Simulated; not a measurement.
# Te_C in SiC (P6_3mc), charge +2, part 2 of 2

One charge state (+2) of a substitutional impurity in SiC (P6_3mc), run in a cell of 108 host atoms with 1 C taken out and 1 Te put in.

Plane-wave PAW DFT, r2SCAN; relaxation and single points of a defect supercell at fixed charge in a uniform background.

So far: Set-up; Relaxing the atoms, r2SCAN.

**3. Levels and charges at this geometry**

Level of this step: plane-wave PAW DFT, r2SCAN; single point of a charged defect supercell on the structure relaxed with r2SCAN; PAW set soft_1.

The relaxed structure is kept and the sampling changed to a 2×2×2 shifted mesh. This run also reports how far each state near the gap is spread.

The sampling is now a 2×2×2 shifted mesh.

File qp2.point/input.yaml:

```yaml
crystal:
  checkpoint: "../qp2.relax.run"
  host: checkpoint
total_charge: 2
basis:
  ecutwfc: 500
  xc_grid: 2
hamiltonian:
  xc: r2scan
  pseudopotentials: { kind: paw, paw: { folder: soft_1 } }
kpoints:
  mp_grid: { grid: [2, 2, 2], shift: [0.5, 0.5, 0.5] }
scf:
  occupations: { method: fermi_dirac, width: 0.01 }
  max_iter: 80
output:
  forces: true
  eigenvalues: true
  charged_corrections:
    epsilon: [7.09, 7.09, 7.35]
    static_epsilon: [10.43, 10.43, 10.95]
    defect_position: [0.666667, 0.666667, 0.374367]
  eigenstates: { localisation: true }
  populations: true
  band_densities: [{ bands: [v1, v1] }, { bands: [c1, c1] }]
  write_density: true
  write_potential: true
  volumetric_format: npy
  elf: true
checkpoint:
  read: "../qp2.relax.run"
  write: "../qp2.point.run"
  compress: false
  write_wavefunctions: false
  write_every: 100000
```

On the command line:

```console
dft run input.yaml --threads 4 --pin off --max-ram 15073MiB --backend cpu --events-out ev --progress --plain --runs-dir out
```

Numbers of over 12 decimals in the logs are rounded to 6 here.

Log:

```text
[...]
crystal.checkpoint: the structure is that of <dir>, a `relax` run, at its step 7: its result, under r2scan at a charge of 2 e; 108 atoms read, 0 with a starting moment; crystal.structure_sha256 for this input is
[...]
Crystal: 108 atoms, lattice volume = 1116.095 Å³
Basis set: ecut = 500 eV, 28399 PW (Γ), exchange–correlation on 144×144×240 points (8 copies of the dense FFT grid, shifted against one another)
Bands: 329, of which v1, the nominal top of the filled ones, is band 221 counted from 1 (220 counted from 0)
Symmetry: 1 space group operations
[...]
k-points: 4 of 8 (time reversal used)
[...]
SCF iter   6: F=-54890.164415 eV  HF=-54890.164415 eV  |F-HF|=5.52e-9  |Δ(HF+E_count)|=   9.09e-8  Δρ=2.06e-6  dr2=4.91e-8  dr2_τ=3.49e-9  ethr=2.26e-11  ⟨swp⟩=15.2  Hψ=10557  notcnv=0
SCF 1 converged in 6 iterations: F = -54890.164415 eV  dr2 = 4.91e-8
[...]
SCF converged after 6 iterations
Free energy (F): -54890.164415 eV
[...]
Internal energy: -54890.164415 eV  (E = F + TS)
E sigma→0 (E₀):  -54890.164415 eV
Fermi energy:    10.862194 eV
[...]
--- Forces (eV/Å), atoms counted from 1 ---
  atom   1  Si     0.04587827    -0.02405976     0.03764506
  atom   2  Si    -0.14648735     0.08470747     0.11238773
  [... 5 atoms left out ...]
  atom   8  C      0.16378179    -0.01460788    -0.09185072
  [... 23 atoms left out ...]
  atom  32  C      0.06033764    -0.05185151    -0.05243310
  [... 17 atoms left out ...]
  atom  50  Si     0.02558975     0.11726339     0.02590405
  [... 5 atoms left out ...]
  atom  56  C      0.09312832    -0.13700206    -0.08628436
  [... 5 atoms left out ...]
  atom  62  Si    -0.02681332     0.01925180     0.08349789
  [... 17 atoms left out ...]
  atom  80  C      0.01551640    -0.09200893    -0.05937622
  [... 11 atoms left out ...]
  atom  92  C      0.07831273    -0.02652783    -0.05198238
  [... 5 atoms left out ...]
  atom  98  Si    -0.08597823    -0.08102359     0.02636856
  [... 2 atoms left out ...]
  atom 101  Si     0.05037073    -0.03126648     0.00019546
  [... 2 atoms left out ...]
  atom 104  Te    -0.01892747     0.02073615     0.01610618
  [... 4 atoms left out ...]
  max |Σ_I F_I| component: 2.35e-2 eV/Å
[...]
F Makov-Payne    = n/a  (the rows are of the electrons' constant alone; dft place-levels tells what screens the charge)
[...]
--- Band table (eV) ---
[...]
[... further k-points left out ...]
--- Löwdin populations: 108 sites ---
  site symbol       q [e]
     0     Si      2.9166
     1     Si      2.9360
  [... 5 atoms left out ...]
     7      C      4.9765
  [... 23 atoms left out ...]
    31      C      4.9757
  [... 17 atoms left out ...]
    49     Si      3.1060
  [... 5 atoms left out ...]
    55      C      4.9765
  [... 5 atoms left out ...]
    61     Si      3.1104
  [... 17 atoms left out ...]
    79      C      4.9751
  [... 11 atoms left out ...]
    91      C      4.9757
  [... 5 atoms left out ...]
    97     Si      3.1062
  [... 2 atoms left out ...]
   100     Si      3.0986
  [... 2 atoms left out ...]
   103     Te     15.3396
  [... 4 atoms left out ...]
  spilling = 0.010123 (of n_electrons = 442.000000)
--- Band densities, each state counted as filled ---
  window                                       electrons  max residual (eV)  cut levels
  bands: [v1, v1]                               2.000000             3.3e-9           0
  bands: [c1, c1]                               2.000000             1.5e-4           0
```

It took 3.5 min on 4 threads of Arm Neoverse V1, shared host; peak memory 8.1 GiB.

The column dr2 measures how far the density is from self-consistency, as an energy; F and HF (Harris–Foulkes) agree once it is small.

Under r2SCAN at a 2×2×2 shifted mesh the largest force component on this structure is 0.16 eV/Å, so it isn't at rest in these settings.

From eigenstates.tsv, first k-point; energies on the run's zero. The participation number counts the atoms that a state is spread over, of 108; bands count from 0.

```tsv
spin	band	energy (eV)	occupation	participation	largest share on	share
both	215	9.009	2.00	61.0	C7	0.03
both	216	9.104	2.00	58.1	Te104	0.06
both	217	9.238	2.00	70.4	C43	0.03
both	218	9.283	2.00	70.2	Te104	0.03
both	219	9.366	2.00	67.0	C91	0.03
both	220	9.490	2.00	72.2	C43	0.03
both	221	12.160	0.00	53.2	Si50	0.05
both	222	12.427	0.00	84.8	Si62	0.03
both	223	12.509	0.00	45.8	Si101	0.09
both	224	12.761	0.00	83.4	Te104	0.02
both	225	12.853	0.00	76.8	Si50	0.04
```

Under r2SCAN at the first k-point of a 2×2×2 shifted mesh, the highest filled state is spread over 72 of 108 atoms, and the lowest empty one, 2.67 eV above it, is spread over 53 of 108 atoms.

Löwdin populations of the atoms near the centre, and their excess over far atoms of the same element, which can also hold differences between inequivalent host sites (the log counts sites from 0):

```tsv
atom	distance from the centre (Å)	electrons	excess
Te104	0.03	15.340	-
Si98	2.31	3.106	0.181
Si50	2.31	3.106	0.181
Si62	2.32	3.110	0.185
Si101	2.38	3.099	0.173
C32	3.11	4.976	0.004
C92	3.11	4.976	0.004
C8	3.12	4.977	0.005
```

Smooth density of the highest filled band in the ac plane at fractional y = 0.667, through the centre, with atoms of Si and C and Te within 0.45 Å of it.

Ten steps, logarithmic in the rise over the least value, from '_' (0.00 × 1e-2 Å⁻³) to '@' (1.85 × 1e-2 Å⁻³), each cell a mean:
```
==------==----======------------==++==------------==
##**==::..::++######++==::..--**##%%##++--....==**##
@@@@##++::++##@@@@@@@@##==--++%%@@@@@@%%**----**%%@@
@@@@%%**--++##%%@@@@@@##++--**##%%@@@@%%##====**%%%%
==++==--::--====++++++==--::--==++++++++==::::--====
____::==++==::______..--==++--..______..--++==--..__
__..==**####==::____..==**##**--..____::++##**++::__
__..--**####++::..__..==**##**==::..__::==****++--..
____..--====--..______::--==--::....____::--==--..__
__....::::..______..::----::..__..____....::::..____
..::--====--::..__..::--==------::..::--====--::..__
..::====++====--....--====++====::::::--==++++====::
--::..::::::::::----::..::::..::++****==::..::::::::
**++--..____::++****++::....--++**####**==::__..--++
####++--..::==**####++--..::====++##**====--..--++##
****++--::--++**##**++--::--++++++**++++++--::--++##
----::......::--==--::....::--==++++++++--::....::--
____..--==--..________::----::....::::..::----::..__
__..--++**++--______..==++++==::______::==**++==..__
__..==++**==::____..::==++++--..______::==++++::____
____::::::..________..::::::..________..::::....____
____..::====--::______::--====--..____..::--====::..
__::==++**##**==::..::==++****++--....--==******++--
::==++**####**++--::==++**####**==::--++++******++--
```
Columns run along a (9.2 Å), rows up along c (15.1 Å). Atoms in or near the plane, at fractional coordinates: Si at (0.00, 0.50), Si at (0.00, 0.00), C at (0.00, 0.87), C at (0.00, 0.37), Si at (0.33, 0.50), Si at (0.33, 0.00), C at (0.33, 0.87), C at (0.33, 0.37), Si at (0.67, 0.53), Si at (0.67, 0.00), C at (0.67, 0.87), Te at (0.67, 0.38).

Smooth density of the lowest empty band in the ac plane at fractional y = 0.667, through the centre, with atoms of Si and C and Te within 0.45 Å of it.

Values in units of 1e-2 Å⁻³, 13 rows by 16 columns, each cell a mean:
```
0.1 0.1 0.1 0.1 0.1 0.1 0.1 0.1 0.1 0.1 0.1 0.1 0.1 0.0 0.1 0.1
0.1 0.0 0.0 0.0 0.1 0.2 0.1 0.0 0.0 0.0 0.3 0.2 0.0 0.0 0.0 0.1
0.0 0.0 0.0 0.0 0.0 0.0 0.0 0.0 0.0 0.0 0.1 0.1 0.0 0.0 0.0 0.0
0.0 0.0 0.0 0.0 0.0 0.0 0.0 0.0 0.0 0.0 0.0 0.0 0.0 0.0 0.0 0.0
0.0 0.0 0.0 0.1 0.1 0.0 0.0 0.0 0.0 0.1 0.2 0.2 0.1 0.0 0.0 0.0
0.0 0.0 0.0 0.0 0.0 0.0 0.0 0.0 0.0 0.1 0.2 0.2 0.0 0.0 0.0 0.0
0.0 0.0 0.0 0.0 0.0 0.0 0.1 0.0 0.0 0.1 0.3 0.2 0.1 0.1 0.1 0.1
0.2 0.1 0.0 0.1 0.1 0.2 0.2 0.1 0.1 0.2 0.3 0.2 0.2 0.1 0.1 0.3
1.1 0.5 0.3 0.2 0.7 0.9 0.5 0.3 0.1 0.5 0.9 0.9 0.4 0.2 0.4 0.7
0.1 0.2 0.3 0.2 0.1 0.1 0.2 0.4 0.3 0.1 0.4 0.4 0.2 0.4 0.3 0.1
0.5 0.6 0.2 0.4 0.6 0.4 0.3 0.3 0.3 0.7 1.1 1.1 0.8 0.3 0.3 0.3
0.6 0.5 0.2 0.3 0.6 0.5 0.3 0.1 0.2 0.8 1.2 1.2 0.7 0.1 0.2 0.4
0.1 0.1 0.1 0.1 0.1 0.1 0.1 0.1 0.1 0.1 0.2 0.1 0.1 0.1 0.1 0.1
```
Columns run along a (9.2 Å), rows up along c (15.1 Å). Atoms in or near the plane, at fractional coordinates: Si at (0.00, 0.50), Si at (0.00, 0.00), C at (0.00, 0.87), C at (0.00, 0.37), Si at (0.33, 0.50), Si at (0.33, 0.00), C at (0.33, 0.87), C at (0.33, 0.37), Si at (0.67, 0.53), Si at (0.67, 0.00), C at (0.67, 0.87), Te at (0.67, 0.38).

Electrostatic potential energy in the ac plane at fractional y = 0.667, through the centre, with atoms of Si and C and Te within 0.45 Å of it. With pseudopotentials it is smooth inside the atoms' cores, unlike the true potential.

Ten even steps from '_' (-26 eV) to '@' (13 eV), each cell a mean:
```
::..++%%@@@@**::::..::##@@@@%%++..::..--%%@@@@##--..
++##%%@@@@@@@@##++++##@@@@@@@@%%**++**%%@@@@@@@@%%**
__::##@@@@@@%%--____==%%@@%%@@##..____**@@%%@@%%++__
..--####**##%%++....++%%##**####--..::**##****%%**::
@@@@%%######%%@@@@@@@@%%####%%@@@@@@@@@@%%####%%@@@@
@@@@@@@@@@@@@@@@@@@@@@@@@@@@@@@@@@@@@@@@@@@@@@@@@@@@
@@@@@@%%%%%%@@@@@@@@@@@@%%%%%%@@@@@@@@@@@@%%%%@@@@@@
@@@@%%##**##%%@@@@@@@@%%##**##%%@@@@@@@@%%****##@@@@
@@@@%%%%####%%@@@@@@@@%%%%##%%%%@@@@@@@@%%####%%@@@@
@@@@@@@@@@@@@@@@@@@@@@@@@@@@@@%%******%%@@@@@@@@@@@@
==++%%@@@@@@%%**====**%%@@%%%%==..::..--##%%@@%%##==
==..==%%@@%%++..----..**%%@@%%--__--..::##@@%%##::::
....++%%@@%%**::....::##@@@@@@##++==++##@@@@@@##--..
++##%%@@@@@@@@##++**%%@@@@@@%%**--::--++%%@@@@@@%%**
__..##@@@@@@##::____++@@@@%%**..++%%**..++%%@@@@**__
..--####**####==..::**%%%%%%##::--++==..**%%%%%%**::
@@@@%%##**##%%@@@@@@%%%%%%%%%%##**++++##%%%%%%%%%%@@
@@@@@@@@@@@@@@@@@@@@@@@@@@@@@@@@@@@@@@@@@@@@@@@@@@@@
@@@@@@%%%%%%@@@@@@@@@@@@%%%%@@@@@@@@@@@@@@%%%%@@@@@@
@@@@%%##**##%%@@@@@@@@%%****##%%@@@@@@@@##****%%@@@@
@@@@%%######%%@@@@@@@@%%####%%%%@@@@@@@@%%####%%@@@@
@@@@@@@@@@@@@@@@@@@@@@@@@@@@@@@@@@@@@@@@@@@@@@@@@@@@
==**%%@@@@@@%%**++++##%%@@@@@@%%**==++##@@@@@@@@##++
==..==%%@@%%++..----..**%%@@%%==..==..::##@@%%##::::
```
Columns run along a (9.2 Å; values clipped at the 3rd and 97th percentile), rows up along c (15.1 Å). Atoms in or near the plane, at fractional coordinates: Si at (0.00, 0.50), Si at (0.00, 0.00), C at (0.00, 0.87), C at (0.00, 0.37), Si at (0.33, 0.50), Si at (0.33, 0.00), C at (0.33, 0.87), C at (0.33, 0.37), Si at (0.67, 0.53), Si at (0.67, 0.00), C at (0.67, 0.87), Te at (0.67, 0.38).

From the caveats of place-levels on the r2SCAN run of this state at a 2×2×2 shifted mesh, each cut to its opening words:

- charge +2: it parts from the run at its places by a charge that spreads by about 2.9 Å along one vector (1.4 Å or more is wide), by its potential at epsilon [7.09, 7.09, [...]

**4. Results**

* charge: +2
* total moment: none, the run has no spin polarisation
* energy gained in the first finished relaxation of this state as set up: 22.94 eV, from the randomly displaced start
* largest displacement from the ideal sites: 0.48 Å
* neighbours of Te104: Si 2.32, Si 2.32, Si 2.32, Si 2.35, C 3.12, C 3.12, C 3.13, C 3.13, C 3.13, C 3.13, C 3.16, C 3.16, C 3.16 Å
* move of Te104 off its site: 0.03 Å
* highest filled state at the first k-point: spread over 72 of 108 atoms
* lowest empty state at the first k-point: 2.67 eV above it, spread over 53 of 108 atoms

**Reading.** At charge +2 the cell relaxes by 22.94 eV from its start (a figure that depends in part on that start) in its first finished relaxation; after the last one (r2SCAN) atoms stand up to 0.48 Å from the ideal sites; at the first k-point the highest filled state is spread over 72 of 108 atoms and the lowest empty one lies 2.67 eV above it. place-levels (r2SCAN) holds charge +2 at 0 μB, and puts (+2/+1) at 1.74 eV above the valence top, with a gap of 2.37 eV. The energy fell by 22.939 eV from the randomly displaced start; against the sites as typed, Si101 ends farthest off, by 0.48 Å, once the mean shift is taken out. Against a neutral run at the same places, place-levels reads the difference in charge as wide (2.88 Å where it is widest against the cell, wide from 1.39 Å); the carrier so read can be that of either run. Keep in mind: r2SCAN makes the gap too small and tends to spread out bound carriers; spin–orbit coupling, which can matter with heavy atoms, is left out; force components of up to 0.16 eV/Å remain in a run at the final settings.

[Logs are printed without paths, hosts, clocks, repeated set-up lines and the standing remarks that a program may print on its own settings, such as how far it seeks lower states.]

[Hosts, paths, dates, database ids (printed as entryN), source tags and the programs' standing remarks are cut or masked in the printed files.]

[A defect's name tells the site on which it was built; relaxed atoms can leave that site.]

[For some hosts the program warned that the k-mesh of the response run may be too coarse for force constants and the static dielectric constant; such warnings are not shown here.]
